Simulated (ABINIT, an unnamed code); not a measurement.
# Quasiparticle gap of LiHF2 (R-3m) in ABINIT, part 2 of 3

How does a plane-wave GW calculation on LiHF2 (R-3m) run from the first input to the gap?

ABINIT 10.8.3.22 (patched build); LDA and many-body steps on it, plane waves. Known limits of the many-body steps: not at the basis limit.

So far. Step 2 (Ground state): The gap is indirect, with the least direct gap 0.20 eV higher.

## Step 3: Bands along the symmetry lines

Level of this step: DFT, LDA, plane waves, norm-conserving pseudopotentials (ABINIT).

The cheap functional maps the bands first; the places of the edges decide which points the dearer methods must see.

The input, run.abi:

```
acell 3*1.0 Angstrom
rprim 
  1.466983587415 0.846963369091 4.366688724100
  -1.466983587415 0.846963369091 4.366688724100
  0.000000000000 -1.693926738182 4.366688724100
ntypat 3
znucl 3 1 9
natom 4
typat 1 2 3 3
xred 
  0.000000000000 0.000000000000 0.000000000000
  0.500000000000 0.500000000000 0.500000000000
  0.413301880000 0.413301880000 0.413301880000
  0.586698120000 0.586698120000 0.586698120000
pp_dirpath "pseudos"
pseudos "Li.upf, H.upf, F.upf"
ecut 36
iscf -2
irdden 1
kptopt 0
nkpt 59
kpt 
  0.00000000 0.00000000 0.00000000
  0.06250000 0.06250000 0.06250000
  0.12500000 0.12500000 0.12500000
  0.18750000 0.18750000 0.18750000
  0.25000000 0.25000000 0.25000000
  0.31250000 0.31250000 0.31250000
  0.37500000 0.37500000 0.37500000
  0.43750000 0.43750000 0.43750000
  0.50000000 0.50000000 0.50000000
  0.53853162 0.46146838 0.50000000
  0.57706325 0.42293675 0.50000000
  0.61559487 0.38440513 0.50000000
  0.65412649 0.34587351 0.50000000
  0.69265812 0.30734188 0.50000000
  0.73118974 0.26881026 0.50000000
  0.76972137 0.23027863 0.50000000
  0.80825299 0.19174701 0.50000000
  0.50000000 -0.19174701 0.19174701
  0.50000000 -0.16777863 0.16777863
  0.50000000 -0.14381026 0.14381026
  0.50000000 -0.11984188 0.11984188
  0.50000000 -0.09587350 0.09587350
  0.50000000 -0.07190513 0.07190513
  0.50000000 -0.04793675 0.04793675
  0.50000000 -0.02396838 0.02396838
  0.50000000 0.00000000 0.00000000
  0.43750000 0.00000000 0.00000000
  0.37500000 0.00000000 0.00000000
  0.31250000 0.00000000 0.00000000
  0.25000000 0.00000000 0.00000000
  0.18750000 0.00000000 0.00000000
  0.12500000 0.00000000 0.00000000
  0.06250000 0.00000000 0.00000000
  0.00000000 0.00000000 0.00000000
  0.04323419 -0.04323419 0.00000000
  0.08646838 -0.08646838 0.00000000
  0.12970257 -0.12970257 0.00000000
  0.17293675 -0.17293675 0.00000000
  0.21617094 -0.21617094 0.00000000
  0.25940513 -0.25940513 0.00000000
  0.30263932 -0.30263932 0.00000000
  0.34587351 -0.34587351 0.00000000
  0.65412649 0.00000000 0.34587351
  0.63486068 0.00000000 0.36513932
  0.61559487 0.00000000 0.38440513
  0.59632906 0.00000000 0.40367094
  0.57706324 0.00000000 0.42293675
  0.55779743 0.00000000 0.44220257
  0.53853162 0.00000000 0.46146838
  0.51926581 0.00000000 0.48073419
  0.50000000 0.00000000 0.50000000
  0.43750000 0.00000000 0.43750000
  0.37500000 0.00000000 0.37500000
  0.31250000 0.00000000 0.31250000
  0.25000000 0.00000000 0.25000000
  0.18750000 0.00000000 0.18750000
  0.12500000 0.00000000 0.12500000
  0.06250000 0.00000000 0.06250000
  0.00000000 0.00000000 0.00000000
istwfk *1
nband 16
nbdbuf 2
tolwfr 1e-08
nstep 40
prtwf 0
prtvol 0
indata_prefix "in"
outdata_prefix "out"
tmpdata_prefix "tmp"
```

Command:

```bash
$ abinit run.abi > log
```

Numbers of over 12 decimals in the logs are rounded to 6 here.

The log of the run:

```text
.Version 10.8.3.22 of ABINIT. v10.8.2 released Aug 2026.

 Symmetries : space group R-3 m (#166); Bravais hR (rhombohedral)
[... echo of the input left out ...]
== DATASET  1 ==================================================================
-   mpi_nproc: 1, omp_nthreads: -1 (-1 if OMP is not activated)

--- !DatasetInfo
iteration_state: {dtset: 1, }
dimensions: {natom: 4, nkpt: 59, mband: 16, nsppol: 1, nspinor: 1, nspden: 1, mpw: 2292, }
cutoff_energies: {ecut:  36.0, pawecutdg:  -1.0, }
electrons: {nelect:   1.80000000E+01, charge:   0.00000000E+00, occopt:   1.00000000E+00, tsmear:   1.00000000E-02, }

 Real(R)+Recip(G) space primitive vectors, cartesian coordinates (Bohr,Bohr^-1):
 R(1)=  2.7721972  1.6005288  8.2518458  G(1)=  0.1803623  0.1041323  0.0403950
 R(2)= -2.7721972  1.6005288  8.2518458  G(2)= -0.1803623  0.1041323  0.0403950
 R(3)=  0.0000000 -3.2010576  8.2518458  G(3)=  0.0000000 -0.2082645  0.0403950
 Unit cell volume ucvol=  2.1967972E+02 bohr^3
 Angles (23,13,12)=  3.65053538E+01  3.65053538E+01  3.65053538E+01 degrees

 getcut: wavevector=  0.0000  0.0000  0.0000  ngfft=  48  48  48
         ecut(hartree)=     36.000   => boxcut(ratio)=   2.00844

--- Pseudopotential description ------------------------------------------------
- Li Generated using ONCVPSP code by D. R. Hamann
-  3.00000   3.00000  180309                  znucl, zion, pspdat
12 -1012 1 -1 1944                            pspcod,pspxc,lmax,lloc,mmax
     nproj     2     2     0
  pspatm : epsatm=    2.61415252
         --- l  ekb(1:nproj) -->
             0   -4.854561   -1.448487
             1   -2.179236   -0.444438
 pspatm: atomic psp has been read  and splines computed

- H Generated using ONCVPSP code by D. R. Hamann
-  1.00000   1.00000  180309                  znucl, zion, pspdat
12 -1012 1 -1 1180                            pspcod,pspxc,lmax,lloc,mmax
     nproj     2     1     0
  pspatm : epsatm=    0.35439867
         --- l  ekb(1:nproj) -->
             0   -1.665338   -0.519510
             1   -0.275071
 pspatm: atomic psp has been read  and splines computed

- F Generated using ONCVPSP code by D. R. Hamann
-  9.00000   7.00000  201202                  znucl, zion, pspdat
12 -1012 2 -1 824                             pspcod,pspxc,lmax,lloc,mmax
     nproj     2     2     1
  pspatm : epsatm=    4.94580260
         --- l  ekb(1:nproj) -->
[...]
2   -2.364936
 pspatm: atomic psp has been read  and splines computed

--------------------------------------------------------------------------------

================================================================================
 prteigrs : about to open file out_EIG
 Non-SCF case, kpt    1 (  0.00000  0.00000  0.00000), residuals and eigenvalues=
  1.93E-09  1.30E-09  5.17E-09  7.93E-09  3.57E-09  9.03E-09  3.07E-09  1.48E-09
[...]
Non-SCF case, kpt    3 (  0.12500  0.12500  0.12500), residuals and eigenvalues=
[...]
5.9012E-01  6.2794E-01  6.2794E-01  7.8071E-01
[...]
Non-SCF case, kpt   58 (  0.06250  0.00000  0.06250), residuals and eigenvalues=
[...]
Non-SCF case, kpt   59 (  0.00000  0.00000  0.00000), residuals and eigenvalues=
[...]
-1.5451E+00 -8.6242E-01 -8.0642E-01 -3.1406E-01 -1.1654E-01 -1.1654E-01
 -1.1380E-01 -1.0904E-01 -1.0904E-01  1.9618E-01  3.6890E-01  5.1640E-01
[...]
--- !ResultsGS
iteration_state: {dtset: 1, }
comment   : Summary of ground state results
lattice_vectors:
- [  2.7721972,   1.6005288,   8.2518458, ]
- [ -2.7721972,   1.6005288,   8.2518458, ]
- [  0.0000000,  -3.2010576,   8.2518458, ]
lattice_lengths: [   8.85097,    8.85097,    8.85097, ]
lattice_angles: [ 36.505,  36.505,  36.505, ] # degrees, (23, 13, 12)
lattice_volume:   2.1967972E+02
convergence: {deltae:  0.000E+00, res2:  0.000E+00, residm:  9.963E-09, diffor:  0.000E+00, }
etotal    :  -5.70245306E+01
entropy   :   0.00000000E+00
fermie    :  -1.01567084E-01
cartesian_stress_tensor: null
pressure_GPa: null
xred      :
- [  0.0000E+00,   0.0000E+00,   0.0000E+00, Li]
- [  5.0000E-01,   5.0000E-01,   5.0000E-01,  H]
- [  4.1330E-01,   4.1330E-01,   4.1330E-01,  F]
- [  5.8670E-01,   5.8670E-01,   5.8670E-01,  F]
cartesian_forces: null
force_length_stats: {min: null, max: null, mean: null, }

 Integrated electronic density in atomic spheres:
 ------------------------------------------------
 Atom  Sphere_radius  Integrated_density
[...]
================================================================================

 ----iterations are completed or convergence reached----

 Mean square residual over all n,k,spin=   38.436E-10; max=  99.634E-10
 reduced coordinates (array xred) for    4 atoms
[...]
0.413301880000      0.413301880000      0.413301880000
       0.586698120000      0.586698120000      0.586698120000

 cartesian coordinates (angstrom) at end:
[...]
3     -0.000000     0.000000     5.414282
    4     -0.000000     0.000000     7.685784
 length scales=  1.889726125908  1.889726125908  1.889726125908 bohr
              =  1.000000000000  1.000000000000  1.000000000000 angstroms
 prteigrs : about to open file out_EIG
 Eigenvalues (hartree) for nkpt=  59  k points:
 kpt#   1, nband= 16, wtk=  1.00000, kpt=  0.0000  0.0000  0.0000 (reduced coord)
[...]
kpt#   2, nband= 16, wtk=  1.00000, kpt=  0.0625  0.0625  0.0625 (reduced coord)
[...]
kpt#   3, nband= 16, wtk=  1.00000, kpt=  0.1250  0.1250  0.1250 (reduced coord)
[...]
kpt#  58, nband= 16, wtk=  1.00000, kpt=  0.0625  0.0000  0.0625 (reduced coord)
[...]
kpt#  59, nband= 16, wtk=  1.00000, kpt=  0.0000  0.0000  0.0000 (reduced coord)
  -1.54511   -0.86242   -0.80642   -0.31406   -0.11654   -0.11654   -0.11380   -0.10904
  -0.10904    0.19618    0.36890    0.51640    0.58138    0.63051    0.63051    0.77187

== END DATASET(S) ==============================================================
================================================================================

 -outvars: echo values of variables after computation  --------
            nband          16
             nkpt          59
          spgroup         166
 [... the other variables as echoed above ...]

 Calculation completed.
```

Numbers from this step:

```
gap                        : 8.102 eV
k of the valence top       : 0.5, 0.5, 0.5
k of the conduction bottom : 0, 0, 0
least direct gap           : 8.305 eV
```

The gap is 8.102 eV, as in the run before at this level.

The electronic bands at the labelled points (eV, zero at the top of the highest filled band):

```csv
point,band 6,band 7,band 8,band 9,band 10,band 11,band 12,band 13
Γ,-0.41,-0.33,-0.20,-0.20,8.10,12.80,16.82,18.58
halfway,-0.52,-0.52,-0.08,-0.08,8.58,12.35,16.61,19.70
T,-0.60,-0.60,0.00,0.00,8.98,12.25,15.88,19.54
halfway,-1.66,-1.02,-0.53,-0.22,10.75,13.34,16.13,17.47
H2,-1.92,-1.59,-0.93,-0.58,13.84,14.28,14.57,15.48
jump to H0,-1.92,-1.59,-0.93,-0.58,13.84,14.28,14.57,15.48
halfway,-1.38,-1.19,-1.13,-0.48,12.46,13.88,15.64,16.64
L,-1.54,-0.77,-0.63,-0.58,11.57,13.58,16.14,17.89
halfway,-0.93,-0.60,-0.41,-0.40,9.68,14.47,15.90,17.83
Γ,-0.41,-0.33,-0.20,-0.20,8.10,12.80,16.82,18.58
halfway,-1.42,-0.73,-0.54,-0.35,10.29,15.21,15.56,17.10
S0,-1.85,-1.28,-1.26,-0.52,14.04,14.09,14.64,15.37
jump to S2,-1.85,-1.28,-1.26,-0.52,14.04,14.09,14.64,15.37
halfway,-1.52,-1.42,-1.14,-0.33,13.62,14.25,14.37,15.60
F,-1.60,-1.20,-1.13,-0.15,13.45,13.97,14.07,16.27
halfway,-1.14,-0.87,-0.58,-0.12,10.05,13.84,16.56,17.98
Γ,-0.41,-0.33,-0.20,-0.20,8.10,12.80,16.82,18.58
```

The electronic bands as a text plot (rows in eV, shown from -8.0 to 14.1 only; labels by their first letter):

```
   13.6 |          ++  +++++++++   +++   ++       +++++++++++++
   12.7 |++++  ++++   +   +           +++       ++      +      ++
   11.8 |    ++     ++     +++++               +         +
   10.9 |          +            +             +           +
   10.0 |       +++              ++         ++             ++
    9.0 |   ++++                   ++    +++                 ++
    8.1 |+++                         ++++                      ++
    7.2 |
    6.3 |
    5.4 |
    4.4 |
    3.5 |
    2.6 |
    1.7 |
    0.7 |
   -0.2 |********************************************************
   -1.1 |  **  ***********************   **********************
   -2.0 |    **************     ***         ******** ******
   -2.9 |                  *****                    *****
   -3.9 |
   -4.8 |   ****************                   ************
   -5.7 |***                *******************            ******
   -6.6 |
   -7.5 |
         Γ    T        H|H    L        Γ         S|S   F        Γ
```

## Step 4: Empty states on the mesh, 4×4×4 mesh, 67 bands

The sums over transitions need many empty states on a uniform mesh; this step solves for them.

The input, run.abi:

```
acell 3*1.0 Angstrom
rprim 
  1.466983587415 0.846963369091 4.366688724100
  -1.466983587415 0.846963369091 4.366688724100
  0.000000000000 -1.693926738182 4.366688724100
ntypat 3
znucl 3 1 9
natom 4
typat 1 2 3 3
xred 
  0.000000000000 0.000000000000 0.000000000000
  0.500000000000 0.500000000000 0.500000000000
  0.413301880000 0.413301880000 0.413301880000
  0.586698120000 0.586698120000 0.586698120000
pp_dirpath "pseudos"
pseudos "Li.upf, H.upf, F.upf"
ecut 36
ngkpt 4 4 4
nshiftk 1
shiftk 0 0 0
kptopt 1
chksymbreak 0
iscf -2
irdden 1
istwfk *1
nband 67
nbdbuf 6
tolwfr 1e-09
nstep 60
prtvol 0
indata_prefix "in"
outdata_prefix "out"
tmpdata_prefix "tmp"
```

Command:

```bash
$ abinit run.abi > log
```

The log of the run:

```text
.Version 10.8.3.22 of ABINIT. v10.8.2 released Aug 2026.

 Symmetries : space group R-3 m (#166); Bravais hR (rhombohedral)
[... echo of the input left out ...]
== DATASET  1 ==================================================================
-   mpi_nproc: 1, omp_nthreads: -1 (-1 if OMP is not activated)

--- !DatasetInfo
iteration_state: {dtset: 1, }
dimensions: {natom: 4, nkpt: 13, mband: 67, nsppol: 1, nspinor: 1, nspden: 1, mpw: 2290, }
cutoff_energies: {ecut:  36.0, pawecutdg:  -1.0, }
electrons: {nelect:   1.80000000E+01, charge:   0.00000000E+00, occopt:   1.00000000E+00, tsmear:   1.00000000E-02, }

 Real(R)+Recip(G) space primitive vectors, cartesian coordinates (Bohr,Bohr^-1):
 R(1)=  2.7721972  1.6005288  8.2518458  G(1)=  0.1803623  0.1041323  0.0403950
 R(2)= -2.7721972  1.6005288  8.2518458  G(2)= -0.1803623  0.1041323  0.0403950
 R(3)=  0.0000000 -3.2010576  8.2518458  G(3)=  0.0000000 -0.2082645  0.0403950
 Unit cell volume ucvol=  2.1967972E+02 bohr^3
 Angles (23,13,12)=  3.65053538E+01  3.65053538E+01  3.65053538E+01 degrees

 getcut: wavevector=  0.0000  0.0000  0.0000  ngfft=  48  48  48
         ecut(hartree)=     36.000   => boxcut(ratio)=   2.00844

--- Pseudopotential description ------------------------------------------------
- Li Generated using ONCVPSP code by D. R. Hamann
-  3.00000   3.00000  180309                  znucl, zion, pspdat
12 -1012 1 -1 1944                            pspcod,pspxc,lmax,lloc,mmax
     nproj     2     2     0
  pspatm : epsatm=    2.61415252
         --- l  ekb(1:nproj) -->
             0   -4.854561   -1.448487
             1   -2.179236   -0.444438
 pspatm: atomic psp has been read  and splines computed

- H Generated using ONCVPSP code by D. R. Hamann
-  1.00000   1.00000  180309                  znucl, zion, pspdat
12 -1012 1 -1 1180                            pspcod,pspxc,lmax,lloc,mmax
     nproj     2     1     0
  pspatm : epsatm=    0.35439867
         --- l  ekb(1:nproj) -->
             0   -1.665338   -0.519510
             1   -0.275071
 pspatm: atomic psp has been read  and splines computed

- F Generated using ONCVPSP code by D. R. Hamann
-  9.00000   7.00000  201202                  znucl, zion, pspdat
12 -1012 2 -1 824                             pspcod,pspxc,lmax,lloc,mmax
     nproj     2     2     1
  pspatm : epsatm=    4.94580260
         --- l  ekb(1:nproj) -->
[...]
2   -2.364936
 pspatm: atomic psp has been read  and splines computed

--------------------------------------------------------------------------------

================================================================================
 prteigrs : about to open file out_EIG
 Non-SCF case, kpt    1 (  0.00000  0.00000  0.00000), residuals and eigenvalues=
  7.11E-11  7.83E-10  3.07E-11  1.18E-10  6.14E-11  9.93E-11  4.98E-11  1.19E-10
  8.67E-10  2.60E-10  6.01E-11  6.05E-11  2.67E-10  8.05E-11  5.42E-10  4.92E-11
  3.12E-10  6.97E-11  2.07E-10  4.81E-10  2.21E-10  8.24E-10  5.11E-10  7.25E-10
[...]
-1.5451E+00 -8.6242E-01 -8.0642E-01 -3.1406E-01 -1.1654E-01 -1.1654E-01
 -1.1380E-01 -1.0904E-01 -1.0904E-01  1.9618E-01  3.6890E-01  5.1640E-01
  5.8138E-01  6.3051E-01  6.3051E-01  7.7187E-01  7.7187E-01  8.3396E-01
[...]
2.6122E+00  2.6122E+00  2.6239E+00  2.6239E+00  2.6635E+00  2.6790E+00
  2.6790E+00  2.6797E+00  2.6839E+00  2.6961E+00  2.6961E+00  3.0572E+00
  3.0575E+00
 prteigrs : prtvol=0 or 1, do not print more k-points.

--- !ResultsGS
iteration_state: {dtset: 1, }
comment   : Summary of ground state results
lattice_vectors:
- [  2.7721972,   1.6005288,   8.2518458, ]
- [ -2.7721972,   1.6005288,   8.2518458, ]
- [  0.0000000,  -3.2010576,   8.2518458, ]
lattice_lengths: [   8.85097,    8.85097,    8.85097, ]
lattice_angles: [ 36.505,  36.505,  36.505, ] # degrees, (23, 13, 12)
lattice_volume:   2.1967972E+02
convergence: {deltae:  0.000E+00, res2:  0.000E+00, residm:  9.879E-10, diffor:  0.000E+00, }
etotal    :  -5.70245306E+01
entropy   :   0.00000000E+00
fermie    :  -1.01567084E-01
cartesian_stress_tensor: null
pressure_GPa: null
xred      :
- [  0.0000E+00,   0.0000E+00,   0.0000E+00, Li]
- [  5.0000E-01,   5.0000E-01,   5.0000E-01,  H]
- [  4.1330E-01,   4.1330E-01,   4.1330E-01,  F]
- [  5.8670E-01,   5.8670E-01,   5.8670E-01,  F]
cartesian_forces: null
force_length_stats: {min: null, max: null, mean: null, }

 Integrated electronic density in atomic spheres:
 ------------------------------------------------
 Atom  Sphere_radius  Integrated_density
[...]
================================================================================

 ----iterations are completed or convergence reached----

 Mean square residual over all n,k,spin=   31.848E-11; max=  98.788E-11
 reduced coordinates (array xred) for    4 atoms
[...]
0.586698120000      0.586698120000      0.586698120000

 cartesian coordinates (angstrom) at end:
    1      0.000000     0.000000     0.000000
    2     -0.000000    -0.000000     6.550033
    3     -0.000000     0.000000     5.414282
    4     -0.000000     0.000000     7.685784
 length scales=  1.889726125908  1.889726125908  1.889726125908 bohr
              =  1.000000000000  1.000000000000  1.000000000000 angstroms
 prteigrs : about to open file out_EIG
 Eigenvalues (hartree) for nkpt=  13  k points:
 kpt#   1, nband= 67, wtk=  0.01563, kpt=  0.0000  0.0000  0.0000 (reduced coord)
[...]
2.34259    2.44070    2.46297    2.46297    2.53354    2.60404    2.61222    2.61222
   2.62393    2.62393    2.66346    2.67903    2.67903    2.67965    2.68392    2.69610
   2.69610    3.05716    3.05747
 prteigrs : prtvol=0 or 1, do not print more k-points.

== END DATASET(S) ==============================================================
================================================================================

 -outvars: echo values of variables after computation  --------
            nband          67
             nkpt          13
          spgroup         166
 [... the other variables as echoed above ...]

 Calculation completed.
```

This step gave:

```yaml
gap: 8.102 eV
k_of_the_valence_top: 0.5, 0.5, 0.5
k_of_the_conduction_bottom: 0, 0, 0
least_direct_gap: 8.305 eV
k_points_computed: 13
lowest_point_of_the_top_converged_band_above_the_valence_top: 75.0071 eV
```

On this mesh the gap is 8.102 eV.

(Continued in part 3 of 3.)

[Paths, hosts, dates, memory and timing lines, banners, echoed tables and standing remarks are left out of the program output.]

[Logs are printed without paths, hosts, clocks, repeated set-up lines and the standing remarks that a program may print on its own settings, such as how far it seeks lower states.]

[Runs of the session that timed out or met a known fault of the program may be left out.]

[Hosts, paths, dates, database ids (printed as entryN), source tags and the programs' standing remarks are cut or masked in the printed files.]

[G0W0 gaps are taken among the corrected bands and points alone; a level outside them can change the order at an edge.]

[Where the unnamed code stands beside ABINIT at settings called matched, ABINIT's density can come from a denser mesh and the files from another edition; pairs whose starting gaps differed by over 0.03 eV were left out, so agreement reads better than it is.]
